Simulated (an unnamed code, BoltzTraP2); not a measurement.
## Band extrema and thermoelectric coefficients of Ca2Si

How do electrons and holes move in Ca2Si? Find the band edges, their curvature and the transport coefficients against doping.

Main program and level: unnamed code; DFT LDA, scalar-relativistic, plane waves, PAW.

### 1. The structure

It takes space group Fm-3m (No. 225, cubic). Conventional cell: a = 7.170 Å, b = 7.170 Å, c = 7.170 Å, α = 90.00°, β = 90.00°, γ = 90.00°. Nearest to Ca lie 4 Si at 3.10 Å. Nearest to Si lie 8 Ca at 3.10 Å. Farther neighbours are not listed.

Structure file:

```cif
data_structure
_symmetry_space_group_name_H-M 'Fm-3m'
_symmetry_Int_Tables_number 225
_cell_length_a 7.1705
_cell_length_b 7.1705
_cell_length_c 7.1705
_cell_angle_alpha 90.000
_cell_angle_beta 90.000
_cell_angle_gamma 90.000
_cell_volume 368.67
loop_
_atom_site_label
_atom_site_type_symbol
_atom_site_symmetry_multiplicity
_atom_site_Wyckoff_symbol
_atom_site_fract_x
_atom_site_fract_y
_atom_site_fract_z
_atom_site_occupancy
Ca1 Ca 8 c 0.25000 0.25000 0.75000 1
Si1 Si 4 a 0.00000 0.00000 0.00000 1
```

### 2. A first look on a coarse mesh

A coarse mesh with broad smearing shows cheaply whether there is a gap and how far the cell is from rest. The later settings follow from it.

Input file input.yaml:

```yaml
crystal:
  lattice:
    - [0.0, 3.585233, 3.585233]
    - [3.585233, 0.0, 3.585233]
    - [3.585233, 3.585233, 0.0]
  atoms:
    - { symbol: Ca, position: [0.75, 0.75, 0.75] }
    - { symbol: Ca, position: [0.25, 0.25, 0.25] }
    - { symbol: Si, position: [0.0, 0.0, 0.0] }
kpoints:
  mp_grid: { grid: [4, 4, 4] }
hamiltonian:
  xc: lda
scf:
  occupations: { method: gaussian, width: 0.1 }
output:
  forces: true
  stress: true
  eigenvalues: true
```

On the command line:

```sh
dft run input.yaml --threads 2 --pin off --max-ram 5120MiB --backend cpu --events-out ev --progress --plain --runs-dir out
```

Numbers of over 12 decimals in the logs are rounded to 6 here.

The program printed:

```text
Engine: dft, aarch64-unknown-linux-gnu
Pseudopotentials: kind: paw
Pseudopotential: Ca, paw, valence charge 10, recommended cutoff 420 eV (normal), Ca.paw
Pseudopotential: Si, paw, valence charge 4, recommended cutoff 420 eV (normal), Si.paw
Functional definition: SPW92
  exchange = slater_x
  correlation = pw_c
Crystal: 3 atoms, lattice volume = 92.168 Å³
Basis set: ecut = 420 eV, 1807 PW (Γ)
Bands: 16, of which v1, the nominal top of the filled ones, is band 12 counted from 1 (11 counted from 0)
Symmetry: 48 space group operations
Space group: Fm-3m (ITA 225), of the structure as read, at distance tolerance 4.5e-5 Å
k-points: 8 of 64
Non-local potential: Ca, projectors of the file, l = 0: 3, l = 1: 2, l = 2: 2
Non-local potential: Si, projectors of the file, l = 0: 2, l = 1: 2, l = 2: 2
PAW form: soft (Blöchl's): semilocal exchange-correlation on the pseudo side does not see the compensation charge
PAW frozen core: Ca, regenerated for the run's functional, and the local potential with it (the file was generated under x = pbe(κ = 0.804, μ = 0.219515), c = pbe(β = 0.066725))
PAW frozen core: Si, regenerated for the run's functional, and the local potential with it (the file was generated under x = pbe(κ = 0.804, μ = 0.219515), c = pbe(β = 0.066725))
PAW one-centre angular grid: Ca, 110 points (default); XC on 64 Gauss nodes
PAW one-centre angular grid: Si, 110 points (default); XC on 64 Gauss nodes
Initial density: superposition of atomic densities (neutral atoms: chi_scale 0, normalization atom), corrected by the library's trained network
Initial wavefunctions: pseudopotential atomic-orbital guess
Functional: x = slater, c = lda
SCF iter   1: F=—  HF=-4155.262129 eV  |F-HF|=—  |Δ(HF+E_count)|=         —  Δρ=4.31e-3  dr2=1.35e-2  ethr=1.77e-3  ⟨swp⟩=7.0  Hψ=770  notcnv=0
preconditioner: auto → none  [insulator: Δε(μ)=0.461 eV  Ē_g=4.454 eV  σ=0.100 eV  W_gap=1.00  n_scr=14 (ndim 8)  ℏωp=10.9 eV  f_vac=0.000  D(μ)=0.01/eV (n_scr^D=0)  ε∞_Penn≈7.0]
SCF iter   2: F=—  HF=-4155.260369 eV  |F-HF|=—  |Δ(HF+E_count)|=   1.76e-3  Δρ=2.05e-3  dr2=2.23e-3  ethr=5.61e-5  ⟨swp⟩=1.8  Hψ=209  notcnv=0
SCF iter   3: F=—  HF=-4155.260318 eV  |F-HF|=—  |Δ(HF+E_count)|=   5.04e-5  Δρ=4.98e-4  dr2=3.76e-4  ethr=9.31e-6  ⟨swp⟩=2.0  Hψ=156  notcnv=0
SCF iter   4: F=—  HF=-4155.260242 eV  |F-HF|=—  |Δ(HF+E_count)|=   7.64e-5  Δρ=1.04e-4  dr2=2.21e-5  ethr=1.57e-6  ⟨swp⟩=2.0  Hψ=160  notcnv=0
SCF iter   5: F=—  HF=-4155.260244 eV  |F-HF|=—  |Δ(HF+E_count)|=   2.05e-6  Δρ=1.64e-5  dr2=2.61e-7  ethr=9.20e-8  ⟨swp⟩=2.0  Hψ=157  notcnv=0
SCF iter   6: F=-4155.260244 eV  HF=-4155.260244 eV  |F-HF|=1.74e-9  |Δ(HF+E_count)|=   1.52e-8  Δρ=1.90e-6  dr2=4.54e-9  ethr=4.17e-10  ⟨swp⟩=6.4  Hψ=619  notcnv=0
SCF 1 converged in 6 iterations: F = -4155.260244 eV  dr2 = 4.54e-9
  greatest PAW one-centre occupation: 0.996 electrons in one spin orbital (limit 2), on the Ca atom at site 1 (counted from 0), in its partial waves of l = 0
SCF converged after 6 iterations
Free energy (F): -4155.260244 eV
Harris-Foulkes:  -4155.260244 eV  (|F-HF|=1.74e-9)
Internal energy: -4155.260226 eV  (E = F + TS)
E sigma→0 (E₀):  -4155.260235 eV
Entropy (-TS):   -0.000018 eV (-0.006 meV/atom)
Fermi energy:    5.138474 eV
--- Per-component energies (eV) ---
  E_band       = -318.169865
  E_kinetic    = 592.455607
  E_local      = -1698.355695  (includes V_loc(G=0)·N_el)
  E_nonlocal   = 160.869113
  E_hartree    = 573.247330
  E_xc         = -323.654755
  E_vxc        = -385.075766  (∫ρ·V_xc dr)
  E_paw        = -2118.413800  (= ΣΔE_a)
  E_vpaw       = -134.557707  (= ΣTr[D̂ρ^β])
  E_aug_tail   = -0.000004  (compensation charges beyond the density's cutoff)
  E_ewald      = -1342.058684
  E_core_change = 0.650662  (= ΣΔE_core)
  E_smearing   = -0.000018  (= −TS)
  E_closure    = -0.000000  (closes the sum)
  Σ components = -4155.260244   (vs F -4155.260244, Δ=0.00e0)
--- Forces (eV/Å), atoms counted from 1 ---
  atom   1  Ca     0.00000000    -0.00000000     0.00000000
  atom   2  Ca     0.00000000    -0.00000000     0.00000000
  atom   3  Si    -0.00000000     0.00000000     0.00000000
  max |Σ_I F_I| component: 1.48e-16 eV/Å
--- Stress (GPa, compression-positive) ---
       -2.627456       0.000000       0.000000
        0.000000      -2.627456      -0.000000
        0.000000      -0.000000      -2.627456
  P = ⅓ Tr σ = -2.6275 GPa (-26.275 kbar)
--- Band table (eV; the first three rows and the last of 8) ---
  k-point 0: bands = [... 8 lower, -1.6553, 4.4863, 4.4863, 4.4863, 6.5203, 6.6395, 6.6395, 9.6378]
  k-point 1: bands = [... 8 lower, -1.3396, 3.5570, 4.6436, 4.6436, 6.8330, 6.8330, 7.7750, 8.7101]
  k-point 2: bands = [... 8 lower, -0.9638, 2.9570, 4.8064, 4.8064, 7.2172, 7.2172, 7.4099, 7.8143]
  k-point 7: bands = [... 8 lower, -0.7491, 3.6576, 3.6576, 4.5670, 5.9684, 7.3708, 7.3708, 8.2232]
```

Run time: 0.65 s. Hardware: 2 threads of Arm Neoverse V2, shared host; peak memory 0.28 GiB; 0.89 s of CPU time.

A gap read on the k-mesh alone can miss the band edges.

Numbers from this step:

```
free energy                         : -4155.2602 eV
pressure                            : -2.627 GPa
energy per atom                     : -1385.0867 eV
volume per atom                     : 30.72 Å³
VBM k                               : 0, -0.5, -0.5
CBM k                               : 0, -0.5, -0.5
gap on the ground-state mesh        : 0.4981 eV
direct gap on the ground-state mesh : 0.4981 eV
```

The cell starts stretched (-2.6 GPa), and the mesh shows a gap of 0.50 eV.

### 3. Relaxing the structure

Gaps and masses hang on the geometry, which is therefore relaxed at this level first.

input.yaml, the sections that differ from step 2:

```yaml
kpoints:
  mp_grid: { grid: [8, 8, 8] }
scf:
  occupations: { method: gaussian, width: 0.02 }
relax:
  adjacent_minimum: "off"
  f_tol: 0.005
  max_steps: 80
  cell: { stress_tol: 0.05 }
# crystal, hamiltonian, output: as in step 2
```

The program printed:

```text
[...]
Crystal: 3 atoms, lattice volume = 92.168 Å³
Basis set: ecut = 420 eV, 1807 PW (Γ)
Bands: 16, of which v1, the nominal top of the filled ones, is band 12 counted from 1 (11 counted from 0)
Symmetry: 48 space group operations
[...]
k-points: 29 of 512
[...]
SCF iter   1: F=—  HF=-4155.277856 eV  |F-HF|=—  |Δ(HF+E_count)|=         —  Δρ=4.49e-3  dr2=1.68e-2  ethr=1.77e-3  ⟨swp⟩=7.6  Hψ=2955  notcnv=0
[...]
SCF iter   6: F=-4155.275183 eV  HF=-4155.275183 eV  |F-HF|=4.55e-10  |Δ(HF+E_count)|=   4.55e-8  Δρ=1.95e-6  dr2=2.67e-9  ethr=4.17e-10  ⟨swp⟩=5.5  Hψ=2036  notcnv=0
SCF 1 converged in 6 iterations: F = -4155.275183 eV  dr2 = 2.67e-9
[...]
relax step   1: F+E_penalty+E_count = -4155.27518329 eV  Δ(F+E_penalty+E_count) = +0.000e0 eV  max|allowed force component| = 2.467e-17 eV/Å  Δτ_max = 0.0000 Å  P = -2.597 GPa  Ω = 92.168 Å³  (6 SCF iters, dr2 threshold 1.00e-7 eV, accepted)
Crystal: 3 atoms, lattice volume = 85.667 Å³
Basis set: ecut = 420 eV, 1687 PW (Γ)
[...]
iter 1 solved again at ethr=4.43e-5 eV; its pass at ethr=3.10e-3 eV (dr2=1.06e-2 eV) is discarded
[...]
SCF iter   6: F=-4155.329737 eV  HF=-4155.329737 eV  |F-HF|=7.88e-10  |Δ(HF+E_count)|=   3.19e-8  Δρ=4.65e-6  dr2=1.55e-8  ethr=1.25e-9  ⟨swp⟩=5.4  Hψ=2164  notcnv=0
SCF 2 converged in 6 iterations: F = -4155.329737 eV  dr2 = 1.55e-8
relax step   2: F+E_penalty+E_count = -4155.32973736 eV  Δ(F+E_penalty+E_count) = -5.455e-2 eV  max|allowed force component| = 8.635e-17 eV/Å  Δτ_max = 0.0000 Å  P = +0.093 GPa  Ω = 85.667 Å³  energy of the carried Pulay correction = +4.205e-4 eV  (6 SCF iters, dr2 threshold 3.00e-7 eV, accepted)
Crystal: 3 atoms, lattice volume = 85.877 Å³
[...]
SCF iter   5: F=-4155.329778 eV  HF=-4155.329778 eV  |F-HF|=3.69e-10  |Δ(HF+E_count)|=   6.97e-9  Δρ=1.24e-6  dr2=1.87e-9  ethr=9.10e-11  ⟨swp⟩=4.0  Hψ=1380  notcnv=0
SCF 3 converged in 5 iterations: F = -4155.329778 eV  dr2 = 1.87e-9
relax step   3: F+E_penalty+E_count = -4155.32977798 eV  Δ(F+E_penalty+E_count) = -4.062e-5 eV  max|allowed force component| = 1.249e-16 eV/Å  Δτ_max = 0.0000 Å  P = -0.010 GPa  Ω = 85.877 Å³  energy of the carried Pulay correction = +4.064e-4 eV  (5 SCF iters, dr2 threshold 2.18e-8 eV, accepted)
[...]
SCF iter   5: F=-4155.329494 eV  HF=-4155.329494 eV  |F-HF|=9.09e-13  |Δ(HF+E_count)|=  2.91e-11  Δρ=1.11e-7  dr2=2.58e-12  ethr=1.00e-12  ⟨swp⟩=5.9  Hψ=1819  notcnv=0
SCF 4 converged in 5 iterations: F = -4155.329494 eV  dr2 = 2.58e-12
relax step   4: F+E_penalty+E_count = -4155.32949414 eV  Δ(F+E_penalty+E_count) = +2.838e-4 eV  max|allowed force component| = 1.280e-16 eV/Å  Δτ_max = 0.0000 Å  P = -0.016 GPa  Ω = 85.877 Å³  stress off target by 1.59e-2 GPa  SCF on the basis re-selected at this cell (its energy is not comparable with the rows above)  (5 SCF iters)
basis re-selected at this cell: Δ(F+E_penalty+E_count) = +2.838e-4 eV, ΔP = -0.006 GPa vs the last step (what re-selecting the basis moved, of the pressure what is left beyond the Pulay correction that the steps carried, after the strain that the cell walked since its last selection, with what the two solves' SCF thresholds leave and, on support functions, any second-order correction that the steps lacked; it is no m [...]
SCF converged after 5 iterations
Free energy (F): -4155.329494 eV
[...]
Internal energy: -4155.329494 eV  (E = F + TS)
E sigma→0 (E₀):  -4155.329494 eV
Fermi energy:    5.668724 eV
[...]
--- Stress (GPa, compression-positive) ---
       -0.015882      -0.000000       0.000000
        0.000000      -0.015882       0.000000
       -0.000000       0.000000      -0.015882
  P = ⅓ Tr σ = -0.0159 GPa (-0.159 kbar)
--- Band table (eV; the first three rows and the last of 29) ---
  k-point 0: bands = [... 8 lower, -1.2485, 4.9437, 4.9437, 4.9437, 7.1732, 7.1732, 7.3517, 10.4505]
  k-point 1: bands = [... 8 lower, -1.1511, 4.6087, 4.9976, 4.9976, 7.2264, 7.2264, 7.8882, 9.9190]
  k-point 2: bands = [... 8 lower, -0.8976, 4.0513, 5.1318, 5.1318, 7.3933, 7.3933, 8.5985, 9.4974]
  k-point 28: bands = [... 8 lower, -0.2428, 4.1850, 4.1850, 5.1383, 6.4696, 8.0028, 8.0028, 8.8987]
--- Relaxed structure (3 steps of the walk, 3 accepted, 1 SCFs on fresh bases) ---
  F+E_penalty+E_count = -4155.32949414 eV   max|allowed force component| = 1.280e-16 eV/Å   (the final SCF, on the basis selected at the relaxed cell)
  cell:  # Å, volume = 85.8769 Å³
    - [0, 3.501726, 3.501726]
    - [3.501726, 0, 3.501726]
    - [3.501726, 3.501726, 0]
  atoms:
    - { symbol: Ca, position: [0.75, 0.75, 0.75] }
    - { symbol: Ca, position: [0.25, 0.25, 0.25] }
    - { symbol: Si, position: [0, 0, 0] }
```

The job ended after 4.3 s (2 threads; peak memory 0.35 GiB; 8.3 s of CPU time).

Step by step:

```csv
step,energy less that of the first step (eV),largest force component (eV/Å),pressure (GPa),volume (Å³)
1,0.0000,0.0000,-2.60,92.17
2,-0.0546,0.0000,0.09,85.67
3,-0.0546,0.0000,-0.01,85.88
4*,-0.0543,0.0000,-0.02,85.88
```

Relaxation steps marked * repeat the geometry before them on a plane-wave basis chosen anew for their cell, so energy and pressure can jump there.

The run keeps the 48 symmetry operations that it works with, so distortions that break them were not tested.

```csv
"conventional cell, symmetrised",before,after,change
a (Å),7.170,7.003,-2.3 %
b (Å),7.170,7.003,-2.3 %
c (Å),7.170,7.003,-2.3 %
volume (Å³/atom),30.72,28.63,-6.8 %
```

The relaxed structure:

```xyz
3
Lattice="0.0000 3.5017 3.5017 3.5017 0.0000 3.5017 3.5017 3.5017 0.0000" Properties=species:S:1:pos:R:3 pbc="T T T"
Ca    5.2526    5.2526    5.2526
Ca    1.7509    1.7509    1.7509
Si    0.0000    0.0000    0.0000
```

This step gave:

| Property | Result |
| --- | --- |
| free energy | -4155.3295 eV |
| pressure | -0.01588 GPa |
| energy per atom | -1385.1098 eV |
| volume per atom | 28.63 Å³ |
| gap on the ground-state mesh | 0.4016 eV |
| direct gap on the ground-state mesh | 0.4016 eV |

The relaxation ends with a pressure of -0.02 GPa.

### 4. Tight relaxation

The runs that follow take small differences, which need a base closer to rest than an ordinary relaxation gives.

input.yaml, the sections that differ from step 3:

```yaml
crystal:
  lattice:
    - [0.0, 3.5017259192, 3.5017259192]
    - [3.5017259192, 0.0, 3.5017259192]
    - [3.5017259192, 3.5017259192, 0.0]
  atoms:
    - { symbol: Ca, position: [0.75, 0.75, 0.75] }
    - { symbol: Ca, position: [0.25, 0.25, 0.25] }
    - { symbol: Si, position: [0.0, 0.0, 0.0] }
scf:
  occupations: { method: fixed }
relax:
  adjacent_minimum: "off"
  f_tol: 0.001
  max_steps: 60
  cell: { stress_tol: 0.01 }
# kpoints, hamiltonian, output: as in step 3
```

The program printed:

```text
[...]
Crystal: 3 atoms, lattice volume = 85.877 Å³
Basis set: ecut = 420 eV, 1687 PW (Γ)
Bands: 16, of which v1, the nominal top of the filled ones, is band 12 counted from 1 (11 counted from 0)
Symmetry: 48 space group operations
[...]
k-points: 29 of 512
[...]
k-point 28: bands = [... 8 lower, -0.2395, 4.1884, 4.1884, 5.1419, 6.4728, 8.0068, 8.0068, 8.9029]
--- Relaxed structure (2 steps of the walk, 2 accepted, 1 SCFs on fresh bases) ---
[...]
cell:  # Å, volume = 85.8401 Å³
    - [0, 3.501225, 3.501225]
    - [3.501225, 0, 3.501225]
    - [3.501225, 3.501225, 0]
  atoms:
    - { symbol: Ca, position: [0.75, 0.75, 0.75] }
    - { symbol: Ca, position: [0.25, 0.25, 0.25] }
    - { symbol: Si, position: [0, 0, 0] }
[key lines of the parts left out:]
SCF converged after 5 iterations
Free energy (F): -4155.329494 eV
Fermi energy:    5.471336 eV
P = ⅓ Tr σ = 0.0021 GPa (0.021 kbar)
```

Run time: 3.1 s. Hardware: 2 threads; peak memory 0.34 GiB.

Little changed from the start: no atom moved by 0.005 Å and no cell edge by 0.1 %.

Numbers from this step:

| Quantity | Value |
| --- | --- |
| pressure | 0.002095 GPa |
| volume per atom | 28.61 Å³ |
| gap on the ground-state mesh | 0.4009 eV |
| direct gap on the ground-state mesh | 0.4009 eV |

### 5. Band mesh and path

Transport needs the bands over the whole zone. They are solved at fixed density on 14×14×14 points, with empty bands.

Input file input.yaml:

```yaml
crystal:
  lattice:
    - [0.0, 3.5012253179, 3.5012253179]
    - [3.5012253179, 0.0, 3.5012253179]
    - [3.5012253179, 3.5012253179, 0.0]
  atoms:
    - { symbol: Ca, position: [0.75, 0.75, 0.75] }
    - { symbol: Ca, position: [0.25, 0.25, 0.25] }
    - { symbol: Si, position: [0.0, 0.0, 0.0] }
kpoints:
  mp_grid: { grid: [8, 8, 8] }
  band_path:
    path:
      - [[0.0, 0.0, 0.0], [0.5, 0.0, 0.5], [0.625, 0.25, 0.625]]
      - [[0.375, 0.375, 0.75], [0.0, 0.0, 0.0], [0.5, 0.5, 0.5], [0.5, 0.25, 0.75], [0.5, 0.0, 0.5]]
    npoints: 8
hamiltonian:
  xc: lda
scf:
  occupations: { method: gaussian, width: 0.01 }
  n_extra_bands: 9
output:
  eigenvalues: true
  boltztrap: { nscf_kmesh: [14, 14, 14] }
checkpoint:
  read: start.run
  write: ck
  compress: false
  write_wavefunctions: false
  write_every: 100000
```

The program printed:

```text
[...]
Crystal: 3 atoms, lattice volume = 85.840 Å³
Basis set: ecut = 420 eV, 1687 PW (Γ)
Bands: 21, of which v1, the nominal top of the filled ones, is band 12 counted from 1 (11 counted from 0)
Symmetry: 48 space group operations
[...]
k-points: 29 of 512
[...]
SCF iter   2: F=-4155.329494 eV  HF=-4155.329494 eV  |F-HF|=7.28e-12  |Δ(HF+E_count)|=   5.00e-8  Δρ=1.78e-7  dr2=1.23e-11  ethr=1.00e-12  ⟨swp⟩=5.8  Hψ=2237  notcnv=0
SCF 1 converged in 2 iterations: F = -4155.329494 eV  dr2 = 1.23e-11
[...]
NSCF: frozen V_eff on 50 k-points
[...]
SCF converged after 2 iterations
Free energy (F): -4155.329494 eV
[...]
Internal energy: -4155.329494 eV  (E = F + TS)
E sigma→0 (E₀):  -4155.329494 eV
Fermi energy:    5.671892 eV
[...]
--- Band table (eV; the first three rows and the last of 29) ---
  k-point 0: bands = [... 8 lower, -1.2458, 4.9466, 4.9466, 4.9466, 7.1766, 7.1766, 7.3569, 10.4557, ... 5 higher]
  k-point 1: bands = [... 8 lower, -1.1484, 4.6118, 5.0005, 5.0005, 7.2298, 7.2298, 7.8934, 9.9239, ... 5 higher]
  k-point 2: bands = [... 8 lower, -0.8948, 4.0545, 5.1350, 5.1350, 7.3968, 7.3968, 8.6036, 9.5024, ... 5 higher]
  k-point 28: bands = [... 8 lower, -0.2395, 4.1884, 4.1884, 5.1419, 6.4728, 8.0068, 8.0068, 8.9029, ... 5 higher]
```

Run time: 4.2 s. Hardware: 2 threads; peak memory 0.33 GiB.

The electronic bands at the labelled points (eV, zero at the Fermi level of the run; v1 is the highest filled band, c1 the lowest empty one):

```csv
point,v3,v2,v1,c1,c2,c3,c4
Γ,-0.72,-0.72,-0.72,1.50,1.50,1.69,4.78
halfway,-1.77,-0.46,-0.46,1.19,1.86,2.67,3.86
X,-2.27,-0.20,-0.20,0.20,1.40,2.32,3.80
halfway,-2.16,-0.58,-0.21,0.36,1.65,2.36,3.60
U,-1.86,-1.16,-0.23,0.65,2.10,2.51,3.13
jump to K,-1.86,-1.16,-0.23,0.65,2.10,2.51,3.13
halfway,-1.71,-0.69,-0.47,1.64,1.82,3.11,3.39
Γ,-0.72,-0.72,-0.72,1.50,1.50,1.69,4.78
halfway,-1.62,-0.54,-0.54,1.73,1.73,2.93,3.83
L,-2.21,-0.34,-0.34,2.16,2.16,2.52,2.79
halfway,-1.93,-0.99,-0.32,1.20,2.34,2.69,2.82
W,-1.48,-1.48,-0.53,0.80,2.33,2.33,3.23
halfway,-2.06,-0.70,-0.41,0.53,1.83,2.39,3.52
X,-2.27,-0.20,-0.20,0.20,1.40,2.32,3.80
```

The path shows a direct gap of 0.40 eV (valence top at X, conduction bottom at X).

[end of part 1 of 2]

[Launcher and loader lines and one remark on files are left out of these logs.]

[Logs are printed without paths, hosts, clocks, repeated set-up lines and the standing remarks that a program may print on its own settings, such as how far it seeks lower states.]

[Hosts, paths, dates, database ids (printed as entryN), source tags and the programs' standing remarks are cut or masked in the printed files.]
